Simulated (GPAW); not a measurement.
Records of electronic-structure calculations.

## SrCl2: optical spectrum from first principles

Symmetry: Fm-3m, No. 225, cubic system. The conventional cell has a = 6.977 Å, b = 6.977 Å, c = 6.977 Å, α = 90.00°, β = 90.00°, γ = 90.00°. Nearest to Sr lie 8 Cl at 3.02 Å. Cl has 4 Sr at 3.02 Å nearest. Farther neighbours and most contacts between anions are not listed.

| Property | Result |
| --- | --- |
| method | DFT, LDA, plane-wave PAW (GPAW data sets), scalar-relativistic, RPA, optical limit (and 2 further levels or steps) |
| program | GPAW 26.7.0 |
| settings of one run | response mesh 8×8×8, line width 0.2 eV, local field cutoff 30 eV, cutoff 500 eV, RPA kernel |
| cost | 3 runs, 48 s in all on 1 thread of Arm Neoverse V2, shared host (the runs of this entry) |
| notes | Excitons and phonon-assisted transitions are missing; LDA gaps are as a rule too small, which pulls the onset down and ε∞ up. Distinct maxima of Im ε, read by a parabola through the highest points, lie at 7.38 eV (4.7) and 9.37 eV (2.9). |
| electronic dielectric constant ε∞, mean over x, y and z (by symmetry where fewer were run) (RPA) | 2.83 |
| main peak of Im epsilon, first axis | 7.38 eV |

At this level (LDA, RPA) SrCl2 has ε∞ = 2.83 and n = 1.69 at 1550 nm, and Im ε peaks at 7.4 eV. On the mesh the gap is 4.88 eV and the least direct gap 5.17 eV, so on this mesh the band edges lie at different points.

### SiC (Moissanite 3C): optical spectrum from first principles

Symmetry: F-43m, No. 216, cubic system. Conventional cell: a = 4.358 Å, b = 4.358 Å, c = 4.358 Å, α = 90.00°, β = 90.00°, γ = 90.00°. Nearest to Si lie 4 C at 1.89 Å. Nearest to C lie 4 Si at 1.89 Å. Farther neighbours are not listed.

```
Si C
1.0
     0.00000    2.17900    2.17900
     2.17900    0.00000    2.17900
     2.17900    2.17900    0.00000
Si C
1 1
Cartesian
  0.0000 0.0000 0.0000
  3.2685 3.2685 3.2685
```

| Property | Result |
| --- | --- |
| method | DFT, revPBE, plane-wave PAW (GPAW data sets), scalar-relativistic, RPA, optical limit (and 1 further level or step) |
| program | GPAW 26.7.0 |
| settings of one run | response mesh 16×16×16, line width 0.15 eV, local field cutoff 80 eV, cutoff 500 eV, RPA kernel |
| cost | 2 runs, 21 s in all on 1 thread of Arm Neoverse V2, shared host (the runs of this entry) |
| notes | Excitons and phonon-assisted transitions are missing; revPBE gaps are as a rule too small, which pulls the onset down and ε∞ up. Distinct maxima of Im ε, read by a parabola through the highest points, lie at 6.92 eV (20), 7.83 eV (11), 8.32 eV (13) and 11.86 eV (3.8). |
| electronic dielectric constant ε∞, mean over x, y and z (by symmetry where fewer were run) (RPA) | 6.60 |
| main peak of Im epsilon, first axis | 6.92 eV |
| centre of weight of the strongest loss peak in the window, first axis | 22.8 eV |

At this level (revPBE, RPA) SiC has ε∞ = 6.60 and n = 2.58 at 1550 nm, and Im ε peaks at 6.9 eV. On the mesh the gap is 1.35 eV and the least direct gap 4.55 eV, so on this mesh the band edges lie at different points.

[Machine, clock and banner lines and Python warnings are left out of the logs.]

[Logs are printed without paths, hosts, clocks, repeated set-up lines and the standing remarks that a program may print on its own settings, such as how far it seeks lower states.]

[Hosts, paths, dates, database ids (printed as entryN), source tags and the programs' standing remarks are cut or masked in the printed files.]
